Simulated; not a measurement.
# Angle-resolved view of monolayer T-TiS2, strain +3 %

Aim: the bands that angle-resolved photoemission would see on monolayer T-TiS2, strain +3 %, and the vacuum level.

Main program and level: unnamed code; DFT, PBEsol, plane-wave PAW, scalar-relativistic; PAW set soft_1.

### Step 1. The structure

The cell holds 3 atoms: 2 S and 1 Ti. Cell: a = 3.514 Å, b = 3.514 Å, c = 17.848 Å, α = 90.0°, β = 90.0°, γ = 120.0°. It derives from TiS2. How the cell was made: sheets cut from a layered crystal; 1 sheet; biaxial strain (%): 3. Regions: L1, 1 atom (1 S); L2, 1 atom (1 Ti); L3, 1 atom (1 S). Vacuum lies along c.

### Step 2. Relaxation

The cut or typed positions aren't at rest, and spectra shift with geometry, so the relaxation comes first. A dispersion term is on.

Contents of input.yaml:

```yaml
crystal:
  lattice:
    - [3.51436, 0.0, 0.0]
    - [-1.75718, 3.0435250383, 0.0]
    - [0.0, 0.0, 17.8475]
  atoms:
    - { symbol: S, position: [0.333333333, 0.666666667, 0.579773077] }
    - { symbol: Ti, position: [0.0, 0.0, 0.5] }
    - { symbol: S, position: [0.666666667, 0.333333333, 0.420226923] }
kpoints:
  mp_grid: { grid: [6, 6, 1] }
scf:
  occupations: { method: fermi_dirac, width: 0.02 }
  n_extra_bands: 8
hamiltonian:
  xc: pbesol
  pseudopotentials: { kind: paw, paw: { folder: soft_1 }, xc_functional: pbe }
  dispersion: d3bj
output:
  forces: true
  write_potential: true
  volumetric_format: []
relax:
  f_tol: 0.03
  max_steps: 45
```

Started as:

```
$ dft run input.yaml --threads 4 --pin off --max-ram 11264MiB --backend cpu --events-out ev --progress --plain --runs-dir out
```

Numbers of over 12 decimals in the logs are rounded to 6 here.

The log of the run:

```text
scf.n_extra_bands = 8 over 12 filled bands (N_el = 24.0): the run solves 20 bands
Engine: dft, aarch64-unknown-linux-gnu
Pseudopotentials: kind: paw
Pseudopotential: S, paw, valence charge 6, recommended cutoff 420 eV (normal), soft_1/S.paw
Pseudopotential: Ti, paw, valence charge 12, recommended cutoff 420 eV (normal), soft_1/Ti.paw
Functional definition: PBEsol
  exchange = pbesol_x
  correlation = pbesol_c
Crystal: 3 atoms, lattice volume = 190.898 Å³
Basis set: ecut = 420 eV, 3725 PW (Γ), exchange–correlation on 48×48×240 points (8 copies of the dense FFT grid, shifted against one another)
Bands: 20, of which v1, the nominal top of the filled ones, is band 12 counted from 1 (11 counted from 0)
Symmetry: 12 space group operations
Space group: P-3m1 (ITA 164), of the structure as read, at distance tolerance 5.8e-5 Å
k-points: 7 of 36
Non-local potential: S, projectors of the file, l = 0: 2, l = 1: 2, l = 2: 1
Non-local potential: Ti, projectors of the file, l = 0: 3, l = 1: 2, l = 2: 3, l = 3: 1
PAW form: soft (Blöchl's): semilocal exchange-correlation on the pseudo side does not see the compensation charge
PAW frozen core: S, regenerated for the run's functional, and the local potential with it (the file was generated under x = pbe(κ = 0.804, μ = 0.219515), c = pbe(β = 0.066725))
PAW frozen core: Ti, regenerated for the run's functional, and the local potential with it (the file was generated under x = pbe(κ = 0.804, μ = 0.219515), c = pbe(β = 0.066725))
PAW one-centre angular grid: S, 110 points (default); XC on 64 Gauss nodes
PAW one-centre angular grid: Ti, 590 points (default); XC on 64 Gauss nodes
Initial density: superposition of atomic densities (neutral atoms: chi_scale 0, normalization atom)
Initial wavefunctions: pseudopotential atomic-orbital guess
Functional: x = pbesol(κ = 0.804, μ = 0.123457), c = pbesol(β = 0.046)
SCF iter   1: F=—  HF=-4249.118034 eV  |F-HF|=—  |Δ(HF+E_count)|=         —  Δρ=4.30e-2  dr2=4.75e0  ethr=3.10e-3  ⟨swp⟩=10.0  Hψ=1033  notcnv=0
preconditioner: auto → none  [insulator: Δε(μ)=1.310 eV  Ē_g=9.734 eV  σ=0.020 eV  W_gap=1.00  n_scr=10 (ndim 8)  ℏωp=10.8 eV  f_vac=0.628  D(μ)=0.00/eV (n_scr^D=0)  ε∞_Penn≈2.2]
SCF iter   2: F=—  HF=-4251.882108 eV  |F-HF|=—  |Δ(HF+E_count)|=    2.76e0  Δρ=1.35e-1  dr2=6.64e1  ethr=3.10e-3  ⟨swp⟩=4.0  Hψ=418  notcnv=0  defer=21  recentre
preconditioner: auto → LDOS  [metal: Δε(μ)=0.030 eV  Ē_g=8.296 eV  σ=0.020 eV  W_gap=0.33  n_scr=10 (ndim 8)  ℏωp=10.8 eV  f_vac=0.637  D(μ)=8.09/eV (n_scr^D=80)  β→1.0]
SCF iter   3: F=—  HF=-4248.544064 eV  |F-HF|=—  |Δ(HF+E_count)|=    3.34e0  Δρ=3.03e-2  dr2=2.38e0  ethr=3.10e-3  ⟨swp⟩=4.0  Hψ=332  notcnv=0  defer=18
SCF iter   4: F=—  HF=-4248.075774 eV  |F-HF|=—  |Δ(HF+E_count)|=   4.68e-1  Δρ=5.65e-3  dr2=1.08e-1  ethr=3.10e-3  ⟨swp⟩=3.4  Hψ=308  notcnv=0  defer=21
SCF iter   5: F=—  HF=-4248.064024 eV  |F-HF|=—  |Δ(HF+E_count)|=   1.18e-2  Δρ=1.61e-3  dr2=6.56e-3  ethr=4.50e-4  ⟨swp⟩=2.0  Hψ=159  notcnv=0  defer=21
SCF iter   6: F=—  HF=-4248.063036 eV  |F-HF|=—  |Δ(HF+E_count)|=   9.87e-4  Δρ=4.16e-4  dr2=5.20e-4  ethr=2.73e-5  ⟨swp⟩=2.3  Hψ=235  notcnv=0  defer=21
SCF iter   7: F=-4248.063006 eV  HF=-4248.063012 eV  |F-HF|=6.15e-6  |Δ(HF+E_count)|=   2.44e-5  Δρ=7.02e-5  dr2=8.66e-6  ethr=9.38e-8  ⟨swp⟩=12.6  Hψ=1133  notcnv=0
SCF 1 converged in 7 iterations: F = -4248.063006 eV  dr2 = 8.66e-6
  greatest PAW one-centre occupation: 0.998 electrons in one spin orbital (limit 2), on the Ti atom at site 1 (counted from 0), in its partial waves of l = 0
relax step   1: F+E_penalty+E_count = -4248.06300583 eV  Δ(F+E_penalty+E_count) = +0.000e0 eV  max|allowed force component| = 8.300e-1 eV/Å  Δτ_max = 0.0000 Å  (7 SCF iters, dr2 threshold 2.25e-5 eV, accepted)
Initial density: handed on by an earlier stage of this run
Initial wavefunctions: those handed on with the density
iter 1 solved again at ethr=4.03e-4 eV; its pass at ethr=3.10e-3 eV (dr2=9.68e-2 eV) is discarded
SCF iter   1: F=—  HF=-4248.134510 eV  |F-HF|=—  |Δ(HF+E_count)|=         —  Δρ=4.76e-3  dr2=1.09e-1  ethr=4.03e-4  ⟨swp⟩=2.0  Hψ=655  notcnv=0  defer=19
eigensolver tolerance schedule calibrated: the retry pair's looser diagonalisation under-reported the residual by θ = 0.11 (0.12/decade); ethr = c·dr2/N_el runs at the constant in force after the calibration composes with the one it found (an armed cap, an earlier calibration), c = 6.7e-2
preconditioner: auto → none  [insulator: Δε(μ)=0.321 eV  Ē_g=9.076 eV  σ=0.020 eV  W_gap=1.00  n_scr=10 (ndim 8)  ℏωp=10.8 eV  f_vac=0.655  D(μ)=0.00/eV (n_scr^D=0)  ε∞_Penn≈2.4]
SCF iter   2: F=—  HF=-4248.196250 eV  |F-HF|=—  |Δ(HF+E_count)|=   6.17e-2  Δρ=1.15e-2  dr2=5.46e-1  ethr=3.04e-4  ⟨swp⟩=4.4  Hψ=364  notcnv=0  defer=19  recentre
SCF iter   3: F=—  HF=-4248.118726 eV  |F-HF|=—  |Δ(HF+E_count)|=   7.75e-2  Δρ=1.45e-3  dr2=5.43e-3  ethr=3.04e-4  ⟨swp⟩=4.6  Hψ=328  notcnv=0  defer=19
SCF iter   4: F=—  HF=-4248.117960 eV  |F-HF|=—  |Δ(HF+E_count)|=   7.66e-4  Δρ=4.56e-4  dr2=4.02e-4  ethr=1.52e-5  ⟨swp⟩=2.4  Hψ=217  notcnv=0  defer=19
SCF iter   5: F=-4248.117934 eV  HF=-4248.117937 eV  |F-HF|=2.97e-6  |Δ(HF+E_count)|=   2.33e-5  Δρ=8.07e-5  dr2=8.16e-6  ethr=1.20e-7  ⟨swp⟩=12.1  Hψ=1117  notcnv=0
SCF 2 converged in 5 iterations: F = -4248.117934 eV  dr2 = 8.16e-6
relax step   2: F+E_penalty+E_count = -4248.11793390 eV  Δ(F+E_penalty+E_count) = -5.493e-2 eV  max|allowed force component| = 3.394e-1 eV/Å  Δτ_max = 0.1066 Å  (5 SCF iters, dr2 threshold 4.31e-5 eV, accepted)
SCF iter   1: F=—  HF=-4248.129227 eV  |F-HF|=—  |Δ(HF+E_count)|=         —  Δρ=1.36e-3  dr2=9.36e-3  ethr=3.22e-4  ⟨swp⟩=3.4  Hψ=371  notcnv=0  defer=19
preconditioner: auto → none  [insulator: Δε(μ)=0.393 eV  Ē_g=9.041 eV  σ=0.020 eV  W_gap=1.00  n_scr=10 (ndim 8)  ℏωp=10.8 eV  f_vac=0.651  D(μ)=0.00/eV (n_scr^D=0)  ε∞_Penn≈2.4]
SCF iter   2: F=—  HF=-4248.135377 eV  |F-HF|=—  |Δ(HF+E_count)|=   6.15e-3  Δρ=3.81e-3  dr2=6.01e-2  ethr=3.90e-5  ⟨swp⟩=4.9  Hψ=387  notcnv=0  defer=19  recentre
SCF iter   3: F=—  HF=-4248.127896 eV  |F-HF|=—  |Δ(HF+E_count)|=   7.48e-3  Δρ=4.35e-4  dr2=6.03e-4  ethr=3.90e-5  ⟨swp⟩=3.4  Hψ=230  notcnv=0  defer=19
SCF iter   4: F=—  HF=-4248.127899 eV  |F-HF|=—  |Δ(HF+E_count)|=   3.12e-6  Δρ=1.31e-4  dr2=2.28e-5  ethr=2.51e-6  ⟨swp⟩=2.4  Hψ=166  notcnv=0  defer=19
SCF iter   5: F=-4248.127896 eV  HF=-4248.127897 eV  |F-HF|=2.87e-7  |Δ(HF+E_count)|=   2.22e-6  Δρ=2.89e-5  dr2=9.27e-7  ethr=3.00e-8  ⟨swp⟩=12.9  Hψ=1001  notcnv=0
SCF 3 converged in 5 iterations: F = -4248.127896 eV  dr2 = 9.27e-7
relax step   3: F+E_penalty+E_count = -4248.12789647 eV  Δ(F+E_penalty+E_count) = -9.963e-3 eV  max|allowed force component| = 1.322e-2 eV/Å  Δτ_max = 0.0284 Å  (5 SCF iters, dr2 threshold 7.20e-6 eV, accepted)
iter 1 solved again at ethr=3.83e-9 eV; its pass at ethr=3.10e-3 eV (dr2=9.20e-7 eV) is discarded
SCF iter   1: F=—  HF=-4248.127828 eV  |F-HF|=—  |Δ(HF+E_count)|=         —  Δρ=2.87e-5  dr2=9.20e-7  ethr=3.83e-9  ⟨swp⟩=1.0  Hψ=448  notcnv=0  defer=19
preconditioner: auto → none  [insulator: Δε(μ)=0.366 eV  Ē_g=9.032 eV  σ=0.020 eV  W_gap=1.00  n_scr=10 (ndim 8)  ℏωp=10.8 eV  f_vac=0.651  D(μ)=0.00/eV (n_scr^D=0)  ε∞_Penn≈2.4]
SCF iter   2: F=—  HF=-4248.127897 eV  |F-HF|=—  |Δ(HF+E_count)|=   6.82e-5  Δρ=1.28e-5  dr2=1.47e-7  ethr=3.83e-9  ⟨swp⟩=2.0  Hψ=159  notcnv=0  defer=19
SCF iter   3: F=-4248.127897 eV  HF=-4248.127897 eV  |F-HF|=2.41e-8  |Δ(HF+E_count)|=   1.66e-8  Δρ=4.17e-6  dr2=3.84e-8  ethr=4.17e-10  ⟨swp⟩=10.9  Hψ=860  notcnv=0
SCF 4 converged in 3 iterations: F = -4248.127897 eV  dr2 = 3.84e-8
relax step   4: F+E_penalty+E_count = -4248.12789662 eV  Δ(F+E_penalty+E_count) = -1.513e-7 eV  max|allowed force component| = 1.343e-2 eV/Å  Δτ_max = 0.0000 Å  (3 SCF iters, accepted)
NSCF: frozen V_eff on 7 k-points
the band table was solved once a step of the walk had ended and its energy, with any forces and stress, was formed, with the checks that follow a solve (1256 applications of the Hamiltonian). They found nothing against the state; the energy, forces and stress were not computed again (output.eigenvalues in the input reference)
SCF converged after 3 iterations
Free energy (F): -4248.127897 eV
Harris-Foulkes:  -4248.127897 eV  (|F-HF|=2.41e-8)
Internal energy: -4248.127891 eV  (E = F + TS)
E sigma→0 (E₀):  -4248.127894 eV
Entropy (-TS):   -0.000006 eV (-0.002 meV/atom)
Fermi energy:    -1.788791 eV
--- Per-component energies (eV) ---
  E_band       = -444.054921
  E_kinetic    = 487.705346
  E_local      = -10329.410382  (includes V_loc(G=0)·N_el)
  E_nonlocal   = 129.141601
  E_hartree    = 4883.769410
  E_xc         = -290.570470
  E_vxc        = -309.137985  (∫ρ·V_xc dr)
  E_paw        = -2199.988133  (= ΣΔE_a)
  E_vpaw       = -189.884826  (= ΣTr[D̂ρ^β])
  E_aug_tail   = -0.000077  (compensation charges beyond the density's cutoff)
  E_ewald      = 3071.544051
  E_disp       = -0.582519  (pairwise vdW)
  E_core_change = 0.263283  (= ΣΔE_core)
  E_smearing   = -0.000006  (= −TS)
  E_closure    = 0.000000  (closes the sum)
  Σ components = -4248.127897   (vs F -4248.127897, Δ=0.00e0)
--- Forces (eV/Å), atoms counted from 1 ---
  atom   1  S     -0.00000000     0.00000000     0.01343479
  atom   2  Ti     0.00000000     0.00000000     0.00000000
  atom   3  S      0.00000000    -0.00000000    -0.01343479
  max |Σ_I F_I| component: 7.89e-31 eV/Å
--- Band table (eV; the first three rows and the last of 7) ---
  k-point 0: bands = [... 8 lower, -4.8579, -2.9041, -1.9674, -1.9674, -1.5105, -1.5105, -0.6010, 1.8402, ... 4 higher]
  k-point 1: bands = [... 8 lower, -4.7362, -3.6433, -2.8143, -2.4948, -1.3088, -0.7403, -0.2881, 1.0687, ... 4 higher]
  k-point 2: bands = [... 8 lower, -4.8140, -4.5845, -3.3725, -2.9846, -1.4963, -0.5072, -0.1965, 1.3966, ... 4 higher]
  k-point 6: bands = [... 8 lower, -5.7980, -4.2434, -4.0246, -4.0246, -1.0412, -0.3294, -0.3294, 1.3057, ... 4 higher]
--- Relaxed structure (4 steps of the walk, 4 accepted, 0 SCFs on fresh bases) ---
  F+E_penalty+E_count = -4248.12789662 eV   max|allowed force component| = 1.343e-2 eV/Å
  atoms:
    - { symbol: S, position: [0.333333, 0.666667, 0.575392] }
    - { symbol: Ti, position: [0, 0, 0.5] }
    - { symbol: S, position: [0.666667, 0.333333, 0.424608] }
```

The job ended after 1.5 s (4 threads of Arm Neoverse V2, shared host; peak memory 0.41 GiB).

The steps of the relaxation:

| step | energy less that of the first step (eV) | largest force component (eV/Å) |
| --- | --- | --- |
| 1 | 0.0000 | 0.8299 |
| 2 | -0.0549 | 0.3394 |
| 3 | -0.0649 | 0.0132 |
| 4 | -0.0649 | 0.0134 |

The run keeps the 12 symmetry operations that it works with, so distortions that break them were not tested.

The atoms that moved most (Å):

| atom | dx | dy | dz | length |
| --- | --- | --- | --- | --- |
| S1 | 0.000 | 0.000 | -0.078 | 0.078 |
| S3 | 0.000 | 0.000 | 0.078 | 0.078 |

Final coordinates:

```cif
data_structure
_symmetry_space_group_name_H-M 'P 1'
_symmetry_Int_Tables_number 1
_cell_length_a 3.5144
_cell_length_b 3.5144
_cell_length_c 17.8475
_cell_angle_alpha 90.000
_cell_angle_beta 90.000
_cell_angle_gamma 120.000
_cell_volume 190.90
loop_
_atom_site_label
_atom_site_type_symbol
_atom_site_fract_x
_atom_site_fract_y
_atom_site_fract_z
_atom_site_occupancy
S1 S 0.33333 0.66667 0.57539 1
Ti2 Ti 0.00000 0.00000 0.50000 1
S3 S 0.66667 0.33333 0.42461 1
```

A gap read on the k-mesh alone can miss the band edges.

Numbers from this step:

- free energy: -4248.1279 eV
- Fermi energy: -1.789 eV
- symmetry operations: 12
- gap on the k-mesh: 0.3656 eV
- ionisation potential, upper face: 6.063 eV
- upper vacuum level less the lowest empty level (Kohn–Sham affinity): 5.698 eV
- ionisation potential, lower face: 6.063 eV

The relaxation ends 22 meV an atom lower, with a largest force component of 0.013 eV/Å.

### Step 3. Layer-resolved bands, DOS and potential

The main run: bands along the zone's path, the projected DOS and the planar potential.

Contents of input.yaml:

```yaml
crystal:
  lattice:
    - [3.5143600001, 0.0, 0.0]
    - [-1.7571800001, 3.0435250382, 0.0]
    - [0.0, 0.0, 17.8475]
  atoms:
    - { symbol: S, position: [0.3333333333, 0.6666666667, 0.5753924341] }
    - { symbol: Ti, position: [0.0, 0.0, 0.5] }
    - { symbol: S, position: [0.6666666667, 0.3333333333, 0.4246075659] }
kpoints:
  mp_grid: { grid: [12, 12, 1] }
scf:
  occupations: { method: fermi_dirac, width: 0.02 }
  n_extra_bands: 8
hamiltonian:
  xc: pbesol
  pseudopotentials: { kind: paw, paw: { folder: soft_1 }, xc_functional: pbe }
output:
  forces: true
  write_potential: true
  volumetric_format: []
  dos:
    projected: true
    de: 0.05
    e_range: [-30, 12]
    method: { smearing: { sigma: 0.12, scheme: gaussian } }
  eigenstates:
    kpoints:
      - [0.33333333, 0.33333333, 0.0]
      - [0.31666667, 0.31666667, 0.0]
      - [0.3, 0.3, 0.0]
      - [0.28333333, 0.28333333, 0.0]
      - [0.26666667, 0.26666667, 0.0]
      - [0.25, 0.25, 0.0]
      # [... 40 more points ...]
      - [0.36666667, 0.26666667, 0.0]
      - [0.35, 0.3, 0.0]
    e_range: [-8.0, 6.0]
    unfold:
      supercell_matrix: [[1, 0, 0], [0, 1, 0], [0, 0, 1]]
      layers:
        axis: 3
        edges: [0.200487, 0.443455, 0.466382, 0.533618, 0.556544, 0.799513]
```

The log of the run:

```text
[...]
Crystal: 3 atoms, lattice volume = 190.898 Å³
Basis set: ecut = 420 eV, 3725 PW (Γ), exchange–correlation on 48×48×240 points (8 copies of the dense FFT grid, shifted against one another)
Bands: 20, of which v1, the nominal top of the filled ones, is band 12 counted from 1 (11 counted from 0)
Symmetry: 12 space group operations
[...]
k-points: 19 of 144
[...]
SCF iter   1: F=—  HF=-4248.595059 eV  |F-HF|=—  |Δ(HF+E_count)|=         —  Δρ=4.18e-2  dr2=4.37e0  ethr=3.10e-3  ⟨swp⟩=10.5  Hψ=2941  notcnv=0
[...]
SCF iter   8: F=-4247.566001 eV  HF=-4247.566001 eV  |F-HF|=1.14e-7  |Δ(HF+E_count)|=   5.27e-8  Δρ=5.00e-6  dr2=4.42e-8  ethr=4.17e-10  ⟨swp⟩=20.0  Hψ=3877  notcnv=0
SCF 1 converged in 8 iterations: F = -4247.566001 eV  dr2 = 4.42e-8
[...]
NSCF: frozen V_eff on 48 k-points
WARN: The input density's exchange-correlation potential varies sharply where the density is thin. Do not read a vacuum level from v_tot or v_xc, or from such a field of the output density. On a cell that repeats whose density bears no net charge and no dipole along the vacuum's axis use v_es (v_loc + v_h of the components); under efield.dipole_correction with no amplitude use v_es + v_field, which holds any external [...]
SCF converged after 8 iterations
Free energy (F): -4247.566001 eV
[...]
Internal energy: -4247.566000 eV  (E = F + TS)
E sigma→0 (E₀):  -4247.566001 eV
Entropy (-TS):   -0.000001 eV (-0.000 meV/atom)
Fermi energy:    -1.789510 eV
[...]
--- Forces (eV/Å), atoms counted from 1 ---
  atom   1  S      0.00000000     0.00000000     0.06337271
  atom   2  Ti     0.00000000     0.00000000     0.00000000
  atom   3  S     -0.00000000    -0.00000000    -0.06337271
  max |Σ_I F_I| component: 9.25e-18 eV/Å
--- Band table (eV; the first three rows and the last of 19) ---
  k-point 0: bands = [... 8 lower, -4.8560, -2.9097, -1.9760, -1.9760, -1.4935, -1.4935, -0.5843, 1.8465, ... 4 higher]
  k-point 1: bands = [... 8 lower, -4.8221, -2.7460, -2.6090, -2.3435, -1.3045, -1.1392, -0.4699, 1.5320, ... 4 higher]
  k-point 2: bands = [... 8 lower, -4.7347, -3.6459, -2.8157, -2.5007, -1.2948, -0.7297, -0.2731, 1.0778, ... 4 higher]
  k-point 18: bands = [... 8 lower, -5.8019, -4.2492, -4.0252, -4.0252, -1.0211, -0.3149, -0.3149, 1.3184, ... 4 higher]
```

Elapsed: 3 s, on 4 threads; peak memory 0.47 GiB; 11 s of CPU time.

This step gave:

```yaml
free_energy: -4247.5660 eV
fermi_energy: -1.790 eV
gap_on_the_k_mesh: 0.3878 eV
zero_of_energy: valence-band maximum
share_of_occupied_states_in_no_projected_shell: 0.0094 of the occupied states in the window
ionisation_potential_upper_face: 6.072 eV
upper_vacuum_level_less_the_lowest_empty_level_kohn_sham_affinity: 5.684 eV
ionisation_potential_lower_face: 6.072 eV
```

A(k,E), total over k along the path and E. Zero: valence-band maximum.

Ten even steps from '0' (0.01 eV⁻¹) to '9' (4.29 eV⁻¹), each cell a mean:
```
543333575310001333431000013345
000111100000000001000000000000
100001111000000001111000000001
777776544333223445666655566777
334443445532223432111122222333
110011222357775433333222333111
000000000003741000001122100000
000000133356355433100000000000
000013212574346543331000000000
001320023300000212345665421000
553112323000000031001122355665
666754331000000014223455555556
001465443456765434555433334310
133112333421112333331111111231
964566554321112345433333333459
133210000012322100023100001332
000000000000000000000233332100
000000000000000000000000000000
000000000000000000000000000000
000000000000000000000000000000
000000000000000000000000000000
000000000000000000000000000000
```
Columns: k along the path (Å⁻¹) from 0 to 2.82; rows upwards: E (eV) from -7.51 to 3.31.

A(k,E), top over k along the path and E. Zero: valence-band maximum.

Values in eV⁻¹, 12 rows by 16 columns, each cell a mean:
```
0.18 0.16 0.18 0.27 0.28 0.12 0.04 0.07 0.20 0.18 0.10 0.03 0.02 0.05 0.15 0.18
0.12 0.11 0.11 0.12 0.14 0.11 0.05 0.07 0.14 0.14 0.10 0.05 0.03 0.04 0.08 0.12
0.09 0.12 0.17 0.22 0.26 0.29 0.21 0.26 0.24 0.16 0.09 0.06 0.04 0.09 0.12 0.09
0.01 0.02 0.02 0.04 0.07 0.14 0.68 0.35 0.10 0.12 0.13 0.14 0.14 0.09 0.02 0.01
0.02 0.04 0.24 0.33 0.44 0.75 0.42 0.66 0.62 0.48 0.33 0.10 0.06 0.04 0.03 0.02
0.43 0.37 0.21 0.29 0.39 0.11 0.05 0.05 0.26 0.20 0.33 0.58 0.63 0.61 0.50 0.44
0.53 0.62 0.72 0.51 0.29 0.22 0.30 0.26 0.22 0.47 0.48 0.49 0.49 0.55 0.59 0.51
0.49 0.38 0.36 0.51 0.44 0.25 0.11 0.17 0.35 0.46 0.38 0.33 0.34 0.32 0.38 0.50
0.41 0.44 0.27 0.08 0.08 0.21 0.24 0.23 0.14 0.08 0.24 0.26 0.14 0.21 0.34 0.40
0.02 0.02 0.01 0.01 0.01 0.01 0.01 0.01 0.01 0.01 0.02 0.07 0.20 0.14 0.04 0.02
0.01 0.01 0.01 0.01 0.00 0.00 0.00 0.00 0.00 0.00 0.01 0.01 0.01 0.01 0.01 0.01
0.00 0.00 0.00 0.00 0.00 0.00 0.00 0.00 0.00 0.00 0.00 0.00 0.00 0.00 0.00 0.00
```
Columns: k along the path (Å⁻¹) from 0 to 2.82; rows upwards: E (eV) from -7.51 to 3.31.

[end of part 1 of 2]

[Logs are printed without paths, hosts, clocks, repeated set-up lines and the standing remarks that a program may print on its own settings, such as how far it seeks lower states.]

[Hosts, paths, dates, database ids (printed as entryN), source tags and the programs' standing remarks are cut or masked in the printed files.]

[Maps of the electrostatic potential energy from the program leave out the sawtooth potential of an applied field or a dipole correction, so their vacuum need not be flat; work functions include it.]
